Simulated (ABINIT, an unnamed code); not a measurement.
# Quasiparticle gap of GeS (Pnma) in ABINIT

How does a plane-wave GW calculation on GeS (Pnma) run from the first input to the gap?

Program: ABINIT 10.8.3. Level of theory: PBE and many-body steps on it, plane waves. Results are calculated unless marked as measured.

**Experimental background.**

- Gap 1.78 eV: optical gap: neutral exciton X, direct transition at Gamma, polarized along armchair; exciton binding not added; photoluminescence and reflectance contrast; 5 K; bulk crystal (“Anisotropic Optical and Vibrational Properties of GeS”, 2021, pmc:8624986).

- Gap 1.778 eV: optical gap: free neutral exciton (X) energy extrapolated to 0 K, armchair polarized, from PL; temperature-dependent photoluminescence, O'Donnell fit; 0 K; bulk crystal (about 50 nm thick flake encapsulated in h-BN) (“Optical properties of orthorhombic germanium sulfide: Unveiling the Anisotropic Nature of Wannier Exciton”, 2023, arxiv:2305.00174).

This is a report of a sequence of runs, with most program output left out.

### 1. Starting point

It takes space group Pnma (No. 62, orthorhombic). Conventional cell: a = 10.481 Å, b = 3.646 Å, c = 4.299 Å, α = 90.00°, β = 90.00°, γ = 90.00°. Ge has 3 S at 2.44 to 2.45 Å nearest. Nearest to S lie 3 Ge at 2.44 to 2.45 Å. Farther neighbours and most contacts between anions are not listed.

Structure file:

```cif
data_structure
_symmetry_space_group_name_H-M 'Pnma'
_symmetry_Int_Tables_number 62
_cell_length_a 10.4810
_cell_length_b 3.6460
_cell_length_c 4.2990
_cell_angle_alpha 90.000
_cell_angle_beta 90.000
_cell_angle_gamma 90.000
_cell_volume 164.28
loop_
_atom_site_label
_atom_site_type_symbol
_atom_site_symmetry_multiplicity
_atom_site_Wyckoff_symbol
_atom_site_fract_x
_atom_site_fract_y
_atom_site_fract_z
_atom_site_occupancy
Ge1 Ge 4 c 0.12210 0.25000 0.12770 1
S1 S 4 c 0.84950 0.25000 0.50230 1
```

The cell and positions come from the Crystallography Open Database and are kept as given unless a step says otherwise.

### 2. Ground state

This step: ABINIT 10.8.3; DFT, PBE, plane waves, norm-conserving pseudopotentials.

The ground-state density comes first.

Contents of run.abi:

```
acell 3*1.0 Angstrom
rprim 
  10.481000000000 0.000000000000 0.000000000000
  0.000000000000 3.646000000000 0.000000000000
  0.000000000000 0.000000000000 4.299000000000
ntypat 2
znucl 32 16
natom 8
typat 1 1 1 1 2 2 2 2
xred 
  0.122100000000 0.250000000000 0.127700000000
  0.377900000000 0.750000000000 0.627700000000
  0.622100000000 0.250000000000 0.372300000000
  0.877900000000 0.750000000000 0.872300000000
  0.849500000000 0.250000000000 0.502300000000
  0.650500000000 0.750000000000 0.002300000000
  0.349500000000 0.250000000000 0.997700000000
  0.150500000000 0.750000000000 0.497700000000
pp_dirpath "pseudos"
pseudos "Ge.upf, S.upf"
ecut 56
ngkpt 2 6 6
nshiftk 1
shiftk 0 0 0
kptopt 1
chksymbreak 0
nband 64
occopt 1
tolvrs 1e-10
nstep 60
prtwf 0
optforces 0
optstress 0
indata_prefix "in"
outdata_prefix "out"
tmpdata_prefix "tmp"
```

Started as:

```sh
OMP_NUM_THREADS=1 mpirun -n 8 abinit run.abi > log
```

Wall time 4.1 min (8 MPI ranks of AMD EPYC 9R45, shared host); peak memory 2.2 GiB.

This step gave:

| Quantity | Value |
| --- | --- |
| total energy | -31637.8958 eV |
| gap | 1.130 eV |
| k of the valence top | 0, 0, 0 |
| k of the conduction bottom | 0, 0, 0 |
| least direct gap | 1.130 eV |

The gap is direct, at Γ.

### 3. Bands along the symmetry lines

Levels along a band path, at the cheap level, show where the edges lie and whether the meshes to come will hold them.

Contents of run.abi:

```
acell 3*1.0 Angstrom
rprim 
  10.481000000000 0.000000000000 0.000000000000
  0.000000000000 3.646000000000 0.000000000000
  0.000000000000 0.000000000000 4.299000000000
ntypat 2
znucl 32 16
natom 8
typat 1 1 1 1 2 2 2 2
xred 
  0.122100000000 0.250000000000 0.127700000000
  0.377900000000 0.750000000000 0.627700000000
  0.622100000000 0.250000000000 0.372300000000
  0.877900000000 0.750000000000 0.872300000000
  0.849500000000 0.250000000000 0.502300000000
  0.650500000000 0.750000000000 0.002300000000
  0.349500000000 0.250000000000 0.997700000000
  0.150500000000 0.750000000000 0.497700000000
pp_dirpath "pseudos"
pseudos "Ge.upf, S.upf"
ecut 56
iscf -2
irdden 1
kptopt 0
nkpt 52
kpt 
  0.00000000 0.00000000 0.00000000
  0.12500000 0.00000000 0.00000000
  0.25000000 0.00000000 0.00000000
  0.37500000 0.00000000 0.00000000
  0.50000000 0.00000000 0.00000000
  0.50000000 0.12500000 0.00000000
  0.50000000 0.25000000 0.00000000
  0.50000000 0.37500000 0.00000000
  0.50000000 0.50000000 0.00000000
  0.37500000 0.50000000 0.00000000
  0.25000000 0.50000000 0.00000000
  0.12500000 0.50000000 0.00000000
  0.00000000 0.50000000 0.00000000
  0.00000000 0.37500000 0.00000000
  0.00000000 0.25000000 0.00000000
  0.00000000 0.12500000 0.00000000
  0.00000000 0.00000000 0.00000000
  0.00000000 0.00000000 0.12500000
  0.00000000 0.00000000 0.25000000
  0.00000000 0.00000000 0.37500000
  0.00000000 0.00000000 0.50000000
  0.12500000 0.00000000 0.50000000
  0.25000000 0.00000000 0.50000000
  0.37500000 0.00000000 0.50000000
  0.50000000 0.00000000 0.50000000
  0.50000000 0.12500000 0.50000000
  0.50000000 0.25000000 0.50000000
  0.50000000 0.37500000 0.50000000
  0.50000000 0.50000000 0.50000000
  0.37500000 0.50000000 0.50000000
  0.25000000 0.50000000 0.50000000
  0.12500000 0.50000000 0.50000000
  0.00000000 0.50000000 0.50000000
  0.00000000 0.37500000 0.50000000
  0.00000000 0.25000000 0.50000000
  0.00000000 0.12500000 0.50000000
  0.00000000 0.00000000 0.50000000
  0.50000000 0.00000000 0.00000000
  0.50000000 0.00000000 0.12500000
  0.50000000 0.00000000 0.25000000
  0.50000000 0.00000000 0.37500000
  0.50000000 0.00000000 0.50000000
  0.00000000 0.50000000 0.00000000
  0.00000000 0.50000000 0.12500000
  0.00000000 0.50000000 0.25000000
  0.00000000 0.50000000 0.37500000
  0.00000000 0.50000000 0.50000000
  0.50000000 0.50000000 0.00000000
  0.50000000 0.50000000 0.12500000
  0.50000000 0.50000000 0.25000000
  0.50000000 0.50000000 0.37500000
  0.50000000 0.50000000 0.50000000
istwfk *1
nband 63
nbdbuf 2
tolwfr 1e-08
nstep 40
prtwf 0
prtvol 0
indata_prefix "in"
outdata_prefix "out"
tmpdata_prefix "tmp"
```

Elapsed: 3.4 min, on 8 MPI ranks; peak memory 2.1 GiB; 27 min of CPU time.

This step gave:

```yaml
gap: 1.130 eV
k_of_the_valence_top: 0, 0, 0
k_of_the_conduction_bottom: 0, 0, 0
least_direct_gap: 1.130 eV
```

The gap is 1.130 eV, as in the run before at this level.

Electronic bands along the path, in eV, zero at the top of the highest filled band:

```csv
point,band 53,band 54,band 55,band 56,band 57,band 58,band 59,band 60
Γ,-1.66,-0.85,-0.84,0.00,1.13,2.58,2.79,3.06
halfway,-1.73,-1.43,-0.68,-0.09,1.78,2.48,2.63,2.94
X,-1.90,-1.90,-0.36,-0.36,2.42,2.42,2.63,2.63
halfway,-1.72,-1.72,-0.44,-0.44,1.87,1.87,2.94,2.94
S,-1.48,-1.48,-1.48,-1.48,1.84,1.84,1.84,1.84
halfway,-1.48,-1.48,-1.29,-1.29,1.68,1.68,1.72,1.72
Y,-1.45,-1.45,-1.11,-1.11,1.56,1.56,1.60,1.60
halfway,-1.86,-0.80,-0.59,-0.34,1.55,1.59,2.36,2.99
Γ,-1.66,-0.85,-0.84,0.00,1.13,2.58,2.79,3.06
halfway,-1.62,-1.04,-0.26,-0.08,1.53,1.90,2.46,2.80
Z,-0.95,-0.95,-0.18,-0.18,1.74,1.74,2.61,2.61
halfway,-0.81,-0.81,-0.20,-0.20,1.72,1.72,2.52,2.52
U,-0.73,-0.73,-0.21,-0.21,1.72,1.72,2.47,2.47
halfway,-1.48,-1.48,-1.16,-1.16,3.00,3.00,3.67,3.67
R,-1.44,-1.44,-1.44,-1.44,2.85,2.85,2.85,2.85
halfway,-1.87,-1.87,-1.32,-1.32,2.94,2.94,3.13,3.13
T,-2.17,-2.17,-1.38,-1.38,3.16,3.16,3.33,3.33
halfway,-1.51,-1.51,-0.67,-0.67,2.08,2.08,3.59,3.59
Z,-0.95,-0.95,-0.18,-0.18,1.74,1.74,2.61,2.61
jump to X,-1.90,-1.90,-0.36,-0.36,2.42,2.42,2.63,2.63
halfway,-1.17,-1.17,-0.62,-0.62,2.25,2.25,2.69,2.69
U,-0.73,-0.73,-0.21,-0.21,1.72,1.72,2.47,2.47
jump to Y,-1.45,-1.45,-1.11,-1.11,1.56,1.56,1.60,1.60
halfway,-2.10,-2.10,-0.89,-0.89,1.71,1.71,3.12,3.12
T,-2.17,-2.17,-1.38,-1.38,3.16,3.16,3.33,3.33
jump to S,-1.48,-1.48,-1.48,-1.48,1.84,1.84,1.84,1.84
```

### 4. Empty states on the mesh, 1×4×4 mesh, 211 bands

The sums over transitions need many empty states on a uniform mesh; this step solves for them.

Contents of run.abi:

```
acell 3*1.0 Angstrom
rprim 
  10.481000000000 0.000000000000 0.000000000000
  0.000000000000 3.646000000000 0.000000000000
  0.000000000000 0.000000000000 4.299000000000
ntypat 2
znucl 32 16
natom 8
typat 1 1 1 1 2 2 2 2
xred 
  0.122100000000 0.250000000000 0.127700000000
  0.377900000000 0.750000000000 0.627700000000
  0.622100000000 0.250000000000 0.372300000000
  0.877900000000 0.750000000000 0.872300000000
  0.849500000000 0.250000000000 0.502300000000
  0.650500000000 0.750000000000 0.002300000000
  0.349500000000 0.250000000000 0.997700000000
  0.150500000000 0.750000000000 0.497700000000
pp_dirpath "pseudos"
pseudos "Ge.upf, S.upf"
ecut 56
ngkpt 1 4 4
nshiftk 1
shiftk 0 0 0
kptopt 1
chksymbreak 0
iscf -2
irdden 1
istwfk *1
nband 211
nbdbuf 18
tolwfr 1e-09
nstep 60
prtvol 0
indata_prefix "in"
outdata_prefix "out"
tmpdata_prefix "tmp"
```

Wall time 5 min (8 MPI ranks); peak memory 1.6 GiB; 40 min of CPU time.

This step gave:

| Property | Result |
| --- | --- |
| gap | 1.130 eV |
| k of the valence top | 0, 0, 0 |
| k of the conduction bottom | 0, 0, 0 |
| least direct gap | 1.130 eV |
| k points computed | 9 |
| lowest point of the top converged band, above the valence top | 42.83 eV |

On this mesh the gap is 1.130 eV.

### 5. Screening, 1×4×4 mesh, 193 bands, screening to 176.9 eV

The RPA dielectric matrix is built and inverted for each q.

This step: RPA screening on PBE, plane waves, norm-conserving pseudopotentials.

run.abi, as its differences from that of step 4:

```diff
@@ -26,10 +26,11 @@
 chksymbreak 0
-iscf -2
-irdden 1
 istwfk *1
-nband 211
-nbdbuf 18
-tolwfr 1e-09
-nstep 60
-prtvol 0
+occopt 1
+irdwfk 1
+optdriver 3
+nband 193
+ecuteps 6.5
+inclvkb 2
+awtr 1
+symchi 1
 indata_prefix "in"
```

Wall time 4 min (8 MPI ranks); peak memory 13 GiB.

Numbers from this step:

```
ε∞ with local fields, on this mesh, along the program's q direction : 11.82
the same without local fields                                       : 13.68
plasma frequency                                                    : 30.66 eV
plane waves in the screening matrix                                 : 865
```

Local fields lower ε∞ by 14 %. On a Γ-centred mesh this coarse the value itself is usually too large, while a short band sum pulls it down.

### 6. Self-energy, 1×4×4 mesh, 193 bands, screening to 176.9 eV

The self-energy is evaluated for the states that the input lists, and the levels follow from it, in one-shot runs by the linearised quasiparticle equation.

This step: G0W0 on PBE, plane waves, norm-conserving pseudopotentials.

run.abi, as its differences from that of step 5:

```diff
@@ -29,8 +29,15 @@
 irdwfk 1
-optdriver 3
+optdriver 4
 nband 193
+gwcalctyp 0
+ecutsigx 56
+symsigma 1
+nkptgw 1
+kptgw 
+  0.0000000000 0.0000000000 0.0000000000
+bdgw 
+  55 58
 ecuteps 6.5
-inclvkb 2
-awtr 1
-symchi 1
+irdscr 1
+ppmodel 1
 indata_prefix "in"
```

It took 24 s on 8 MPI ranks; peak memory 7.8 GiB; 3.1 min of CPU time.

This step gave:

```yaml
g0w0_gap_on_the_points_computed: 1.698 eV
starting_gap_on_the_mesh: 1.130 eV
k_of_the_valence_top: 0, 0, 0
k_of_the_conduction_bottom: 0, 0, 0
z_at_the_valence_top: 0.775
z_at_the_conduction_bottom: 0.794
least_direct_g0w0_gap_on_the_computed_points: 1.698 eV
```

The gap on the mesh goes from 1.13 eV to 1.70 eV, a correction of +0.57 eV.

Limits: finite bands, cutoff and mesh; no spin-orbit coupling; coarse k mesh. v1 is the top filled band, c1 the lowest empty one. Levels before and after the correction, in eV, zero at the valence-band top of each column:

```csv
,conduction bottom,valence top
Kohn-Sham,1.13,0.00
G0W0,1.70,0.00
```

```csv
,level,energy (eV)
Kohn-Sham,Γ v2,-0.840
Kohn-Sham,Γ v1,0.000
Kohn-Sham,Γ c1,1.130
Kohn-Sham,Γ c2,2.581
G0W0,Γ v2,-0.952
G0W0,Γ v1,0.000
G0W0,Γ c1,1.698
G0W0,Γ c2,3.117
```

### 7. Where the time went

Times are wall times on 8 MPI ranks of AMD EPYC 9R45, shared host, good to a factor of about two.

```csv
step,time,share,memory (GiB)
ground state,4.1 min,24 %,2.2
bands along the symmetry lines,3.4 min,20 %,2.1
empty states on the mesh,5 min,30 %,1.6
screening,4 min,24 %,13
self-energy,24 s,2 %,7.8
```

### 8. What came out

| Item | Value |
| --- | --- |
| PBE gap | 1.13 eV, direct |
| G0W0 gap on the mesh | 1.70 eV |
| GW settings | 1×4×4 mesh, 193 bands, screening to 176.9 eV, Godby-Needs plasmon pole |
| known limits | not at the basis limit; no spin-orbit coupling; coarse k mesh |

**Reading.** G0W0 moves the gap on the mesh from 1.13 eV to 1.70 eV (+0.57 eV), with Z of 0.78 and 0.79 at the edges. Local fields lower the RPA ε∞ on this mesh from 13.68 to 11.82; a Γ-centred mesh this coarse tends to raise both, most where the direct gap is narrow, while a short band sum lowers them. Only 1 of the mesh's irreducible points was corrected, so a valley elsewhere could overtake. Against experiment, by G0W0@PBE: the direct gap of 1.70 eV lies −0.08 eV from the measured 1.78 eV (exciton, 5 K, 2021); the direct gap of 1.70 eV lies −0.08 eV from the measured 1.778 eV (exciton, 0 K, encapsulated, 2023). An exciton line or allowed optical edge lies below the quasiparticle gap by the binding energy; a forbidden edge can push the onset above it. The calculation has static nuclei and no excitons; a measured gap holds zero-point and thermal motion, which mostly lowers it. Bands and cutoff are finite, so the gap is not at the basis limit. The miss can reach some tenths of an eV and take either sign; the mesh is an error of its own. In the G0W0 run levels were corrected at 1 k point alone, so a gap called «on the mesh» is the least over those, and an edge elsewhere would be missed. The 1×4×4 mesh is coarse for this cell, which bears on the long-range parts of exchange and screening. The many-body steps are scalar-relativistic: spin-orbit coupling is not in them.

[Paths, hosts, dates, memory and timing lines, banners, echoed tables and standing remarks are left out of the program output.]

[Logs are printed without paths, hosts, clocks, repeated set-up lines and the standing remarks that a program may print on its own settings, such as how far it seeks lower states.]

[Runs of the session that timed out or met a known fault of the program may be left out.]

[Hosts, paths, dates, database ids (printed as entryN), source tags and the programs' standing remarks are cut or masked in the printed files.]

[G0W0 gaps are taken among the corrected bands and points alone; a level outside them can change the order at an edge.]

[Where the unnamed code stands beside ABINIT at settings called matched, ABINIT's density can come from a denser mesh and the files from another edition; pairs whose starting gaps differed by over 0.03 eV were left out, so agreement reads better than it is.]
